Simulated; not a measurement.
# Phonons of IrO2 (P4_2/mnm) against volume, part 3 of 3

Wanted: Grüneisen parameters and pressure coefficients of the modes of IrO2 (P4_2/mnm).

DFT PBEsol, scalar-relativistic, plane waves, PAW; PAW set soft_1.

So far, highest optical mode at the zone centre (no LO-TO term) (cm⁻¹): step 4 (zone-centre response at rest) 750; step 6 (volume ratio 1.06) 667.

**8. Modes of this member: 0.9 times the volume at rest**

The zone-centre modes follow for 0.9 times the volume at rest.

Contents of input.yaml:

```yaml
crystal:
  lattice:
    - [4.2771223199, 0.0, 0.0]
    - [0.0, 4.2771223199, 0.0]
    - [0.0, 0.0, 3.1019670606]
  atoms:
    - { symbol: O, position: [0.3106506864, 0.3106506864, 0.0] }
    - { symbol: O, position: [0.1893493136, 0.8106506864, 0.5] }
    - { symbol: O, position: [0.6893493136, 0.6893493136, 0.0] }
    - { symbol: O, position: [0.8106506864, 0.1893493136, 0.5] }
    - { symbol: Ir, position: [0.0, 0.0, 0.0] }
    - { symbol: Ir, position: [0.5, 0.5, 0.5] }
kpoints:
  mp_grid: { grid: [8, 8, 12] }
hamiltonian:
  xc: pbesol
  pseudopotentials: { kind: paw, paw: { folder: soft_1 }, xc_functional: pbe }
scf:
  occupations: { method: methfessel_paxton, width: 0.2 }
output:
  eigenvalues: true
phonons:
  method: dfpt
```

Run with:

```console
$ dft run input.yaml --threads 4 --pin off --max-ram 16384MiB --backend cpu --events-out ev --progress --plain --runs-dir out
```

Numbers of over 12 decimals in the logs are rounded to 6 here.

What it wrote:

```text
[...]
Crystal: 6 atoms, lattice volume = 56.747 Å³
Basis set: ecut = 420 eV, 1091 PW (Γ), exchange–correlation on 60×60×48 points (8 copies of the dense FFT grid, shifted against one another)
Bands: 35, of which v1, the nominal top of the filled ones, is band 29 counted from 1 (28 counted from 0)
Symmetry: 16 space group operations
k-points: 238 of 768 (irreducible under 2 space group operations, time reversal used)
[...]
k-point 2: bands = [... 25 lower, 15.0330, 15.0474, 15.6649, 15.6649, 18.4415, 19.2772, 21.3636, 21.3636, ... 2 higher]
  k-point 237: bands = [... 25 lower, 14.9108, 15.7515, 15.7515, 16.6651, 16.6651, 19.7628, 19.7628, 21.1733, ... 2 higher]
[...]
ASR residual: 6.048e-5 → 0.000e0 eV/Å²; symmetrization residual: 3.108e-6 eV/Å²
  ASR residual per site (eV/Å²): 6.05e-5 6.05e-5 6.05e-5 6.05e-5 2.72e-5 2.72e-5
[...]
[key lines of the parts left out:]
SCF converged after 10 iterations
Free energy (F): -25838.642584 eV
Fermi energy:    17.219476 eV
```

Run time: 64 s. Hardware: 4 threads of Intel Xeon Platinum 8259CL at 2.50GHz (Skylake/Cascade Lake), shared host; peak memory 1.6 GiB.

This step gave:

```
sum-rule residual before enforcement                    : 6.05e-5 eV/Å²
highest optical mode at the zone centre (no LO-TO term) : 921.1 cm⁻¹
lowest optical zone-centre mode                         : 55.33 cm⁻¹
```

Patterns of degenerate modes are one choice out of their space. The modes at Γ (shares of kinetic energy by element, %):

```csv
mode,frequency (cm⁻¹),symmetry,O %,Ir %
1,0.0,acoustic,14,86
2,0.0,acoustic,14,86
3,0.0,acoustic,14,86
4,55.3,B1g,100,0
5,204.1,B1u,4,96
6,274.5,Eu,5,95
7,274.5,Eu,5,95
8,366.5,A2g,100,0
9,388.4,Eu,88,12
10,388.4,Eu,88,12
11,681.6,Eg,100,0
12,681.6,Eg,100,0
13,802.3,A2u,86,14
14,813.8,B1u,96,4
15,903.1,B2g,100,0
16,904.9,Eu,93,7
17,904.9,Eu,93,7
18,921.1,A1g,100,0
```

Displacements in mode 4 (55.3 cm⁻¹), the largest set to 1:
```
O1   1.00 -1.00  0.00
O2  -1.00 -1.00  0.00
O3  -1.00  1.00  0.00
O4   1.00  1.00  0.00
Ir5  0.00  0.00  0.00
Ir6  0.00  0.00  0.00
```

Displacements in mode 6 (274.5 cm⁻¹), the largest set to 1:
```
O1   0.09  0.00  0.00
O2  -0.71 -0.71  0.00
O3   0.09  0.00  0.00
O4  -0.71 -0.71  0.00
Ir5 -0.90 -0.77  0.00
Ir6  1.00  0.89  0.00
```

The lowest optical mode is real, 55.3 cm⁻¹, and the highest lies at 921.1 cm⁻¹.

For the highest optical mode at the zone centre (no LO-TO term), step 4 gave 750 cm⁻¹; this run, with volume ratio 0.9, gives 921 cm⁻¹ (+23 %).

**9. The series together**

The members are set side by side, also those not shown above.

Each row is one cell with its response, relaxed at fixed volume as far as symmetry leaves anything free; energies are extrapolated to zero smearing, and E0 is that at rest; shape and atoms are relaxed in each cell where symmetry leaves them free; all runs use 8×8×12 k points and Methfessel-Paxton smearing of 0.2 eV. State of the crystal along the series:

```
volume ratio  V (Å³/atom)  pressure (GPa)  E - E0 (meV/atom)  first cell vector (Å)  third cell vector (Å)
         0.9        9.458           39.05              116.2                  4.277                  3.102
        0.92        9.668           29.42              71.44                  4.317                  3.112
        0.94        9.878           20.79              38.61                  4.357                  3.122
        0.96        10.09           13.07              16.49                  4.396                  3.133
        0.98         10.3           6.169              3.961                  4.434                  3.143
        0.99         10.4           2.995             0.9559                  4.453                  3.148
           1        10.51       -0.002567                  0                  4.471                  3.154
        1.02        10.72          -5.511              3.674                  4.508                  3.164
        1.04        10.93          -10.42               14.2                  4.545                  3.175
        1.06        11.14           -14.8              30.79                   4.58                  3.186
```

Each mode is tracked from rest by its pattern, and modes that stay within 0.3 cm⁻¹ of each other stand once; the 10 lowest of 11 levels; shape and atoms are relaxed in each cell where symmetry leaves them free; all runs use 8×8×12 k points and Methfessel-Paxton smearing of 0.2 eV. Optical modes along the series:

```csv
V (Å³/atom),mode 4 B1g (cm⁻¹),mode 5 B1u (cm⁻¹),mode 6 Eu (cm⁻¹),mode 8 to A2g (cm⁻¹),mode 9 to Eu (cm⁻¹),mode 11 Eg (cm⁻¹),mode 13 A2u (cm⁻¹),mode 14 B1u (cm⁻¹),mode 15 B2g (cm⁻¹),mode 16 A1g (cm⁻¹)
9.458,55.33,204.1,274.5,366.5,388.4,681.6,802.3,813.8,903.1,921.1
9.668,101.2,200.1,266.7,369.1,386.2,657.5,779.6,792.1,867.2,884
9.878,129.1,195.9,258.9,370.8,383.6,634.3,757.7,771.1,832.6,848.1
10.09,149.7,191.8,251.1,371.8,380.6,612.2,736.6,751,799.3,813.5
10.3,165.8,187.5,243.5,372.1,377.2,591,716.3,731.5,767.1,780.1
10.4,172.7,185.4,239.6,372.1,375.4,580.7,706.4,722.1,751.5,763.8
10.51,179,183.2,235.8,371.9,373.4,570.6,696.8,712.8,736.1,747.7
10.72,190,178.9,228.1,371.1,369.3,551.1,678,694.8,706.1,716.2
10.93,199.2,174.6,220.4,369.9,364.9,532.5,660,677.4,677.2,685.8
11.14,207,170.3,212.5,368.4,360.2,514.6,642.7,660.6,649.2,656.1
```

From cubic fits (parabolas where under five rows exist) of ln ω and P against ln V through the rows within about 4 % of rest: γ = −d ln ω / d ln V and dω/dP = γ ω / B. Slopes at rest:

```csv
mode,fitted frequency at rest (cm⁻¹),Grüneisen parameter γ,dω/dP (cm⁻¹/GPa)
mode 4 B1g,179.1,-3.34,-2.05
mode 5 B1u,183.2,1.17,0.74
mode 6 Eu,235.8,1.62,1.31
mode 8 to A2g,371.9,0.07,0.08
mode 9 to Eu,373.4,0.53,0.67
mode 11 Eg,570.6,1.74,3.41
mode 13 A2u,696.8,1.37,3.29
mode 14 B1u,712.8,1.29,3.16
mode 15 B2g,736.1,2.07,5.23
mode 16 A1g,747.7,2.13,5.47
mode 17 Eu,749.8,1.93,4.96
```

**10. Results**

* members: 10
* highest optical mode at the zone centre (no LO-TO term), at rest: 749.8 cm⁻¹
* bulk modulus at rest: 291 GPa
* mode 14 B1u, γ: 1.29
* mode 15 B2g, γ: 2.07
* mode 16 A1g, γ: 2.13
* mode 17 Eu, γ: 1.93

What this shows: The series spans -14.8 to 39.1 GPa, and the slope at rest gives a bulk modulus of 291 GPa. Among the modes in the table of slopes γ runs from -3.34 (mode 4 B1g) to 2.13 (mode 16 A1g). A negative γ means that the mode softens under pressure. One k mesh and one cutoff serve the ground states and modes of all volumes. These are harmonic frequencies at zero temperature: anharmonic shifts, linewidths and thermal expansion are left out. Spin-orbit coupling is left out, which can matter for the heavy elements here. With no gap, or one that is small against the smearing, the frequencies hang on the k mesh and the smearing, most of all near Kohn anomalies. A semilocal functional can close a gap that the real compound would have, so the metallic treatment may be an artefact of the level. The PAW files were made for PBE; the program adapts parts of them to the functional of the run, but their partial waves stay those of PBE, an approximation that was not tested in this session. Only the zone centre was solved, so an instability at another wavevector cannot show here.

[Logs are printed without paths, hosts, clocks, repeated set-up lines and the standing remarks that a program may print on its own settings, such as how far it seeks lower states.]

[Hosts, paths, dates, database ids (printed as entryN), source tags and the programs' standing remarks are cut or masked in the printed files.]
